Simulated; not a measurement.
# Quasi-harmonic thermodynamics of Mg3Sb2 (P-3m1)

Wanted: α(T), C_P(T) and B(T) of Mg3Sb2 in the quasi-harmonic approximation.

Method: DFT LDA, scalar-relativistic, plane waves, PAW; PAW set soft_1.

Report form: the programs' logs are mostly left out.

The database entry behind the starting cell differs from later determinations by our own check (about 0.5 % long), so it need not match the best structure at ambient conditions.

### 1. Starting point

The structure is trigonal, space group P-3m1 (No. 164). The conventional cell has a = 4.582 Å, b = 4.582 Å, c = 7.244 Å, α = 90.00°, β = 90.00°, γ = 120.00°. Nearest to Mg lie 4 Sb at 2.82 to 2.86 Å. Mg has 6 Sb at 3.15 Å nearest. Sb has 7 Mg at 2.82 to 3.15 Å nearest. Farther neighbours are not listed.

### 2. A first coarse run

Before spending time, one coarse run tells the gap and the pressure of the starting cell.

input.yaml

```yaml
crystal:
  lattice:
    - [4.582, 0.0, 0.0]
    - [-2.291, 3.9681284001, 0.0]
    - [0.0, 0.0, 7.244]
  atoms:
    - { symbol: Mg, position: [0.3333333333, 0.6666666667, 0.63] }
    - { symbol: Mg, position: [0.6666666667, 0.3333333333, 0.37] }
    - { symbol: Mg, position: [0.0, 0.0, 0.0] }
    - { symbol: Sb, position: [0.3333333333, 0.6666666667, 0.235] }
    - { symbol: Sb, position: [0.6666666667, 0.3333333333, 0.765] }
kpoints:
  mp_grid: { grid: [6, 6, 4] }
hamiltonian:
  xc: lda
  pseudopotentials: { kind: paw, paw: { folder: soft_1 }, xc_functional: pbe }
scf:
  occupations: { method: gaussian, width: 0.1 }
  lower_state_search: "off"
output:
  forces: true
  stress: true
  eigenvalues: true
```

Command:

```sh
$ dft run input.yaml --threads 4 --pin off --max-ram 16384MiB --backend cpu --events-out ev --progress --plain --runs-dir out
```

It took 3.6 s on 4 threads of Arm Neoverse V1, shared host; peak memory 0.43 GiB.

This step gave:

```yaml
pressure: -1.963 GPa
volume_per_atom: 26.34 Å³/atom
gap_on_the_k_mesh: 0.2634 eV
```

Force by atom:

| atom | x (eV/Å) | y (eV/Å) | z (eV/Å) | size |
| --- | --- | --- | --- | --- |
| Mg1 | 0.000 | 0.000 | 0.150 | 0.150 |
| Mg2 | 0.000 | 0.000 | -0.150 | 0.150 |
| Mg3 | 0.000 | 0.000 | 0.000 | 0.000 |
| Sb4 | 0.000 | 0.000 | -0.344 | 0.344 |
| Sb5 | 0.000 | 0.000 | 0.344 | 0.344 |

The start is under -2.0 GPa at this level and looks like an insulator or semiconductor on this mesh.

### 3. Relaxation

The vibrations must be taken about the equilibrium of this functional, not about the starting cell, so the structure is relaxed.

Changes to input.yaml since step 2:

```diff
@@ -12,3 +12,3 @@
 kpoints:
-  mp_grid: { grid: [6, 6, 4] }
+  mp_grid: { grid: [9, 9, 6] }
 hamiltonian:
@@ -17,3 +17,3 @@
 scf:
-  occupations: { method: gaussian, width: 0.1 }
+  occupations: { method: gaussian, width: 0.01 }
   lower_state_search: "off"
@@ -23 +23,6 @@
   eigenvalues: true
+relax:
+  adjacent_minimum: "off"
+  f_tol: 0.005
+  max_steps: 80
+  cell: { stress_tol: 0.05 }
```

Elapsed: 23 s, on 4 threads; peak memory 0.55 GiB.

The steps of the relaxation:

| step | energy less that of the first step (eV) | largest force component (eV/Å) | pressure (GPa) | volume (Å³) |
| --- | --- | --- | --- | --- |
| 1 | 0.0000 | 0.3464 | -1.96 | 131.71 |
| 2 | -0.0625 | 0.2657 | 0.26 | 123.52 |
| 3 | -0.0751 | 0.0155 | -0.08 | 124.94 |
| 4 | -0.0752 | 0.0037 | -0.02 | 124.76 |
| 5* | -0.0747 | 0.0037 | -0.02 | 124.76 |

Relaxation steps marked * repeat the geometry before them on a plane-wave basis chosen anew for their cell, so energy and pressure can jump there.

The run keeps the 12 symmetry operations that it works with, so distortions that break them were not tested.

| conventional cell, symmetrised | before | after | change |
| --- | --- | --- | --- |
| a (Å) | 4.582 | 4.499 | -1.8 % |
| b (Å) | 4.582 | 4.499 | -1.8 % |
| c (Å) | 7.244 | 7.116 | -1.8 % |
| volume (Å³/atom) | 26.34 | 24.95 | -5.3 % |

The atoms that moved most (Å, as changes of fractional coordinates times the final cell):

| atom | dx | dy | dz | length |
| --- | --- | --- | --- | --- |
| Sb5 | 0.000 | 0.000 | 0.074 | 0.074 |
| Sb4 | 0.000 | 0.000 | -0.074 | 0.074 |
| Mg1 | 0.000 | 0.000 | 0.015 | 0.015 |
| Mg2 | 0.000 | 0.000 | -0.015 | 0.015 |

Final coordinates:

```xyz
5
Lattice="4.4992 0.0000 0.0000 -2.2496 3.8964 0.0000 0.0000 0.0000 7.1163" Properties=species:S:1:pos:R:3 pbc="T T T"
Mg    0.0000    2.5976    4.4986
Mg    2.2496    1.2988    2.6178
Mg    0.0000    0.0000    0.0000
Sb    0.0000    2.5976    1.5979
Sb    2.2496    1.2988    5.5184
```

This step gave:

```
pressure          : -0.01656 GPa
gap on the k-mesh : 0.1164 eV
volume per atom   : 24.95 Å³/atom
```

The relaxation ends with a largest force component of 0.0037 eV/Å and a pressure of -0.02 GPa.

### 4. Relaxing to small residual forces and stress

The relaxation is repeated with tighter thresholds on force and stress, since phonons are sensitive to what is left; a change of mesh or smearing in the input moves the cell too.

input.yaml, the sections that differ from step 3:

```yaml
crystal:
  lattice:
    - [4.4992300255, 0.0, 0.0]
    - [-2.2496150128, 3.8964474996, 0.0]
    - [0.0, 0.0, 7.1163185134]
  atoms:
    - { symbol: Mg, position: [0.3333333333, 0.6666666667, 0.6321458428] }
    - { symbol: Mg, position: [0.6666666667, 0.3333333333, 0.3678541572] }
    - { symbol: Mg, position: [0.0, 0.0, 0.0] }
    - { symbol: Sb, position: [0.3333333333, 0.6666666667, 0.2245401744] }
    - { symbol: Sb, position: [0.6666666667, 0.3333333333, 0.7754598256] }
kpoints:
  mp_grid: { grid: [10, 10, 6] }
relax:
  adjacent_minimum: "off"
  f_tol: 0.001
  max_steps: 60
  cell: { stress_tol: 0.01 }
# hamiltonian, scf, output: as in step 3
```

Run time: 15 s. Hardware: 4 threads; peak memory 0.56 GiB.

Little changed from the start: no atom moved by 0.005 Å and no cell edge by 0.1 %.

This step gave:

* pressure: 0.004708 GPa
* gap on the k-mesh: 0.1153 eV
* volume per atom: 24.94 Å³/atom

The residual pressure is 0.0047 GPa, small enough for phonons.

### 5. The quasi-harmonic study

Thermal expansion follows from how the free energy of the vibrations (and of the electrons in a metal) changes with strain, so the program makes strained cells, their phonons and a fit in one run.

input.yaml, the sections that differ from step 4:

```yaml
crystal:
  lattice:
    - [4.4986178578, 0.0, 0.0]
    - [-2.2493089289, 3.8959173467, 0.0]
    - [0.0, 0.0, 7.1157571273]
  atoms:
    - { symbol: Mg, position: [0.3333333333, 0.6666666667, 0.6322699423] }
    - { symbol: Mg, position: [0.6666666667, 0.3333333333, 0.3677300577] }
    - { symbol: Mg, position: [0.0, 0.0, 0.0] }
    - { symbol: Sb, position: [0.3333333333, 0.6666666667, 0.2246026734] }
    - { symbol: Sb, position: [0.6666666667, 0.3333333333, 0.7753973266] }
output:
  eigenvalues: true
phonons:
  method: dfpt
  qmesh: [2, 2, 1]
  temperatures: { t_max: 800.0, t_step: 50 }
  thermal_expansion: {}
# kpoints, hamiltonian, scf: as in step 4
# relax: removed
```

Elapsed: 83 min, on 4 threads; peak memory 3.3 GiB; 5.4 h of CPU time.

Numbers from this step:

```
pressure                                         : 0.002844 GPa
gap on the k-mesh                                : 0.1152 eV
volume expansion coefficient at 298 K            : 59.27 1e-6/K
C_P at 298 K                                     : 24.37 J/mol-atom/K
entropy at 298 K                                 : 37.66 J/mol-atom/K
isothermal bulk modulus at 298 K                 : 42.45 GPa
Grüneisen parameter at 298 K                     : 1.624
volume at 298 K                                  : 25.40 Å³/atom
principal linear expansion coefficients at 298 K : 17.65, 17.65, 23.97 1e-6/K
```

Strained cells of the study; zero-point energy where phonons were solved; the pressures are stresses at a fixed cutoff and can carry an offset from the finite basis. Expansion cells, by row:

| cell | \|a\| (Å) | \|b\| (Å) | \|c\| (Å) | V (Å³/atom) | E - E_lowest (meV/atom) | pressure, compression positive (GPa) | gap (eV) | zero-point energy (meV/atom) |
| --- | --- | --- | --- | --- | --- | --- | --- | --- |
| 1 | 4.499 | 4.499 | 7.116 | 24.94 | 0 | -0.003 | 0.1152 | - |
| 2 | 4.535 | 4.535 | 7.173 | 25.55 | 2.078 | -1.089 | 0.09154 | - |
| 3 | 4.463 | 4.463 | 7.059 | 24.35 | 2.176 | 1.2 | 0.1378 | - |
| 4 | 4.477 | 4.477 | 7.186 | 24.94 | 0.758 | 0.038 | 0.202 | - |
| 5 | 4.521 | 4.521 | 7.046 | 24.94 | 0.731 | -0.036 | 0.02889 | - |
| 6 | 4.499 | 4.499 | 7.116 | 24.95 | 0 | -0.016 | 0.1143 | 28.39 |
| 7 | 4.522 | 4.522 | 7.151 | 25.33 | 0.848 | -0.708 | 0.09957 | 27.71 |
| 8 | 4.488 | 4.488 | 7.151 | 24.95 | 0.183 | 0.004 | 0.1576 | 28.42 |
| 9 | 4.543 | 4.543 | 7.211 | 25.78 | 3.912 | -1.459 | 0.1021 | 26.91 |
| 10 | 4.565 | 4.565 | 7.26 | 26.2 | 8.654 | -2.106 | 0.09428 | 26.17 |
| 11 | 4.587 | 4.587 | 7.308 | 26.63 | 15.16 | -2.705 | 0.08544 | 25.43 |
| 12 | 4.556 | 4.556 | 7.181 | 25.82 | 4.409 | -1.547 | 0.06069 | 26.81 |
| 13 | 4.573 | 4.573 | 7.34 | 26.59 | 14.75 | -2.623 | 0.1244 | 25.52 |
| 14 | 4.455 | 4.455 | 7.045 | 24.21 | 3.36 | 1.508 | 0.1423 | - |
| 15 | 4.477 | 4.477 | 7.08 | 24.58 | 0.819 | 0.722 | 0.1285 | - |
| 16 | 4.619 | 4.619 | 7.379 | 27.27 | 27.54 | -3.493 | 0.07097 | - |
| 17 | 4.516 | 4.516 | 7.274 | 25.69 | 4.08 | -1.277 | 0.1859 | - |
| 18 | 4.57 | 4.57 | 7.15 | 25.86 | 5.283 | -1.631 | 0.01995 | - |

Quasi-harmonic; a, b, c are the run's own cell vectors. Expansion, by row:

| T (K) | a (Å) | b (Å) | c (Å) | alpha (deg) | beta (deg) | gamma (deg) | cell volume (Å³/cell) | alpha_a (1e-6/K) | alpha_b (1e-6/K) | alpha_c (1e-6/K) | alpha_V (1e-6/K) | C_P (J/mol-atom/K) | C_V (J/mol-atom/K) | S (J/mol-atom/K) | B_T (GPa) | B_S (GPa) | Grueneisen | extrapolation | fit error (1e-6/K) |
| --- | --- | --- | --- | --- | --- | --- | --- | --- | --- | --- | --- | --- | --- | --- | --- | --- | --- | --- | --- |
| 0 | 4.508 | 4.508 | 7.13 | 90 | 90 | 120 | 125.5 | 0 | 0 | 0 | 0 | 0 | 0 | 0 | 46.75 | 46.75 | - | 0 | 0 |
| 50 | 4.509 | 4.509 | 7.131 | 90 | 90 | 120 | 125.5 | 3.8 | 3.8 | 9.51 | 17.11 | 8.951 | 8.941 | 5.311 | 46.58 | 46.63 | 1.348 | 0 | 0.54 |
| 100 | 4.51 | 4.51 | 7.136 | 90 | 90 | 120 | 125.7 | 10.21 | 10.21 | 17.1 | 37.53 | 16.97 | 16.87 | 14.28 | 45.96 | 46.22 | 1.548 | 0 | 0.62 |
| 150 | 4.513 | 4.513 | 7.143 | 90 | 90 | 120 | 126 | 13.59 | 13.59 | 20.17 | 47.35 | 20.78 | 20.55 | 21.98 | 45.17 | 45.68 | 1.579 | 0 | 0.65 |
| 200 | 4.516 | 4.516 | 7.15 | 90 | 90 | 120 | 126.3 | 15.45 | 15.45 | 21.82 | 52.72 | 22.65 | 22.28 | 28.24 | 44.31 | 45.06 | 1.595 | 0 | 0.67 |
| 250 | 4.52 | 4.52 | 7.158 | 90 | 90 | 120 | 126.6 | 16.7 | 16.7 | 22.99 | 56.38 | 23.71 | 23.18 | 33.42 | 43.39 | 44.37 | 1.609 | 0 | 0.73 |
| 298.1 | 4.524 | 4.524 | 7.166 | 90 | 90 | 120 | 127 | 17.65 | 17.65 | 23.97 | 59.27 | 24.37 | 23.69 | 37.66 | 42.44 | 43.66 | 1.624 | 0 | 0.83 |
| 300 | 4.524 | 4.524 | 7.166 | 90 | 90 | 120 | 127 | 17.68 | 17.68 | 24.01 | 59.38 | 24.39 | 23.71 | 37.81 | 42.41 | 43.63 | 1.625 | 0 | 0.84 |
| 350 | 4.528 | 4.528 | 7.175 | 90 | 90 | 120 | 127.4 | 18.57 | 18.57 | 25.01 | 62.16 | 24.9 | 24.04 | 41.61 | 41.36 | 42.84 | 1.641 | 0 | 0.92 |
| 400 | 4.532 | 4.532 | 7.184 | 90 | 90 | 120 | 127.8 | 19.44 | 19.44 | 26.07 | 64.95 | 25.3 | 24.26 | 44.96 | 40.26 | 42 | 1.659 | 0 | 1.01 |
| 450 | 4.537 | 4.537 | 7.194 | 90 | 90 | 120 | 128.2 | 20.33 | 20.33 | 27.25 | 67.9 | 25.67 | 24.41 | 47.96 | 39.09 | 41.09 | 1.679 | 0 | 1.1 |
| 500 | 4.541 | 4.541 | 7.204 | 90 | 90 | 120 | 128.7 | 21.27 | 21.27 | 28.58 | 71.13 | 26.01 | 24.53 | 50.68 | 37.84 | 40.13 | 1.701 | 0 | 1.17 |
| 550 | 4.546 | 4.546 | 7.215 | 90 | 90 | 120 | 129.1 | 22.3 | 22.3 | 30.13 | 74.74 | 26.36 | 24.62 | 53.18 | 36.52 | 39.11 | 1.725 | 0 | 1.29 |
| 600 | 4.552 | 4.552 | 7.226 | 90 | 90 | 120 | 129.6 | 23.45 | 23.45 | 31.96 | 78.86 | 26.74 | 24.69 | 55.49 | 35.12 | 38.02 | 1.751 | 0 | 1.53 |
| 650 | 4.557 | 4.557 | 7.238 | 90 | 90 | 120 | 130.2 | 24.74 | 24.74 | 34.16 | 83.64 | 27.15 | 24.75 | 57.65 | 33.61 | 36.87 | 1.781 | 0 | 1.9 |
| 700 | 4.563 | 4.563 | 7.251 | 90 | 90 | 120 | 130.7 | 26.23 | 26.23 | 36.83 | 89.29 | 27.61 | 24.8 | 59.67 | 32 | 35.63 | 1.814 | 0 | 2.35 |
| 750 | 4.569 | 4.569 | 7.265 | 90 | 90 | 120 | 131.3 | 27.98 | 27.98 | 40.14 | 96.1 | 28.17 | 24.85 | 61.6 | 30.27 | 34.3 | 1.851 | 0 | 3.32 |
| 800 | 4.576 | 4.576 | 7.28 | 90 | 90 | 120 | 132 | 30.09 | 30.09 | 44.33 | 104.5 | 28.84 | 24.89 | 63.44 | 28.38 | 32.88 | 1.894 | 0 | 6.33 |

Expansion coefficient against temperature; values in 1e-6/K:

| temperature (K) | volume | principal 1 | principal 3 |
| --- | --- | --- | --- |
| 0 | 0 | 0 | 0 |
| 50 | 17.1 | 3.8 | 9.51 |
| 100 | 37.5 | 10.2 | 17.1 |
| 150 | 47.4 | 13.6 | 20.2 |
| 200 | 52.7 | 15.4 | 21.8 |
| 250 | 56.4 | 16.7 | 23.0 |
| 298 | 59.3 | 17.6 | 24.0 |
| 300 | 59.4 | 17.7 | 24.0 |
| 350 | 62.2 | 18.6 | 25.0 |
| 400 | 65.0 | 19.4 | 26.1 |
| 450 | 67.9 | 20.3 | 27.2 |
| 500 | 71.1 | 21.3 | 28.6 |
| 550 | 74.7 | 22.3 | 30.1 |
| 600 | 78.9 | 23.4 | 32.0 |
| 650 | 83.6 | 24.7 | 34.2 |
| 700 | 89.3 | 26.2 | 36.8 |
| 750 | 96.1 | 28.0 | 40.1 |
| 800 | 105 | 30.1 | 44.3 |

At 298 K the volume expansion is 59.3 × 10⁻⁶/K and B_T is 42.4 GPa. The program raised the cutoff to 487.2 eV by itself: with no cutoff typed, the study takes about 1.16 times the default for its relaxations and scales it with the volume for the phonons.

### 6. What came out

| Property | Result |
| --- | --- |
| settings of these figures | LDA, 487.2 eV, k 10×10×6, q 2×2×1 |
| volume expansion coefficient at 298 K | 59.27 1e-6/K |
| C_P at 298 K | 24.37 J/mol-atom/K |
| entropy at 298 K | 37.66 J/mol-atom/K |
| isothermal bulk modulus at 298 K | 42.45 GPa |
| Grüneisen parameter at 298 K | 1.624 |
| volume at 298 K | 25.40 Å³/atom |
| principal linear expansion coefficients at 298 K | 17.65, 17.65, 23.97 1e-6/K |

What this shows: Near room temperature Mg3Sb2 expands by 59.3 × 10⁻⁶/K in volume by LDA, with C_P = 24.4 J/(mol K) per mole of atoms and B_T = 42.4 GPa. The expansion is anisotropic: the principal values at 298 K run from 17.6 to 24.0 × 10⁻⁶/K. At some temperatures (first at 800 K) the program's own estimate of the fit error is large against the linear coefficients, so those rows are unreliable. Between 298.15 and 800 K the bulk modulus falls by 33 % and the Grüneisen parameter grows; in this range the quasi-harmonic approximation, which lacks anharmonicity at fixed volume, tends to overshoot. C_P at room temperature is 98 % of the classical 3R an atom; C_V is 95 %, and the rest is expansion work. The log notes that a few bands missed the eigensolver's threshold in the phonon runs. The program warned that the phonons of some cells were interpolated without the dipole term. The PAW files were made for PBE and are used here under another functional, for which the program regenerates the frozen cores.

[Logs are printed without paths, hosts, clocks, repeated set-up lines and the standing remarks that a program may print on its own settings, such as how far it seeks lower states.]

[Hosts, paths, dates, database ids (printed as entryN), source tags and the programs' standing remarks are cut or masked in the printed files.]

[A step with changed settings may run another functional than the one named; its input shows which.]

[Pressures of single members of a volume series are the stress at the run's cutoff; with an incomplete basis they can lie off −dE/dV of the same runs, and they are not shown converged.]
